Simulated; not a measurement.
# CsPbF3, mode at Γ of 26.8i cm⁻¹, pattern of space group no. 46: energy from the parent against largest atomic shift, fitted and tested on a withheld row

System: CsPbF3, mode at Γ of 26.8i cm⁻¹, pattern of space group no. 46, 2 Cs, 2 Pb and 6 F in the cell. Cell as run: a = 6.759, b = 6.759, c = 6.759 Å, angles 120.2, 90.4, 119.4°, 10 atoms. From the study “CsPbF3 in Imma, a phase reached by a soft mode: following an unstable mode”.

Method: DFT PBEsol, scalar-relativistic, plane waves, PAW; PAW set soft_1. Settings shared by all rows: cutoff 420 eV, 6×6×6 k-mesh. How so shallow a well moves with the k mesh was not tested. Each path keeps the symmetry of its pattern, so a lower phase may lie along a pattern not tried. Spin-orbit coupling is left out, which can matter for the heavy elements here.

Computed values, one withheld:

```csv
largest atomic shift (Å),energy from the parent (meV/atom)
0,0.000
0.04,-0.011
0.08,-0.038
0.14,?
0.22,0.167
0.32,1.553
0.45,7.292
```

Q: Fit the rows given and predict the energy from the parent at largest atomic shift = 0.14 Å.

**Law.** Measured from the parent, where it is zero, the energy is expanded in even powers of the amplitude, as for a mode whose two signs are alike. In symbols, E = c2 u² + c4 u⁴ + c6 u⁶, with energy from the parent in meV/atom.

**Fit.** Least squares on 5 rows gives c2 = -7.33492, c4 = 225.558 and c6 = -56.8382.

```csv
largest atomic shift (Å),computed,fit,computed − fit
0.04,-0.011,-0.0112,0.0002
0.08,-0.038,-0.0377,-0.0003
0.22,0.167,0.1669,0.0001
0.32,1.553,1.5530,0.0000
0.45,7.292,7.2920,0.0000
```

The quadratic term is negative, so the parent is unstable along this mode; the fit's minimum lies at u = 0.128 Å, 0.0599 meV/atom down.

**Prediction.** At largest atomic shift = 0.14 Å the law predicts -0.0575 meV/atom. The computed value is -0.059 meV/atom, 0.0015 below the prediction. The row lies between fitted rows, so this is an interpolation. The miss is 9.9 times the rms residual of the fit, 0.0001.

Measured cost of this study's runs, whether or not they are used above (PBEsol, CsPbF3, cutoff 420 eV), all on 4 threads of Arm Neoverse V2, shared host:

| run | atoms | k-mesh | q-mesh | runs | wall time |
| --- | --- | --- | --- | --- | --- |
| SCF | 5 | 4×4×4 | – | 1 | 0.75 s |
| cell relaxation | 5 | 6×6×6 | – | 2 | 2.6 to 6 s each |
| DFPT phonons and Raman tensors | 5 | 6×6×6 | – | 1 | 3 min |
| DFPT phonons | 5 | 6×6×6 | 2×2×2 | 3 | 2 to 2.7 min each |
| SCF | 5 | 6×6×6 | – | 2 | 1.1 to 1.3 s each |
| SCF | 10 | 6×6×6 | – | 31 | 3.5 to 14 s each |
| cell relaxation | 10 | 6×6×6 | – | 6 | 13 to 71 s each |
| DFPT phonons | 10 | 6×6×6 | – | 3 | 8.4 to 14 min each |
| SCF | 10 | 6×4×4 | – | 8 | 4.1 to 4.5 s each |
| cell relaxation | 10 | 6×4×4 | – | 1 | 33 s |
| cell relaxation | 10 | 4×4×6 | – | 1 | 9.5 s |
| DFPT phonons | 10 | 4×4×6 | – | 1 | 3.8 min |

[Logs are printed without paths, hosts, clocks, repeated set-up lines and the standing remarks that a program may print on its own settings, such as how far it seeks lower states.]

[Hosts, paths, dates, database ids (printed as entryN), source tags and the programs' standing remarks are cut or masked in the printed files.]
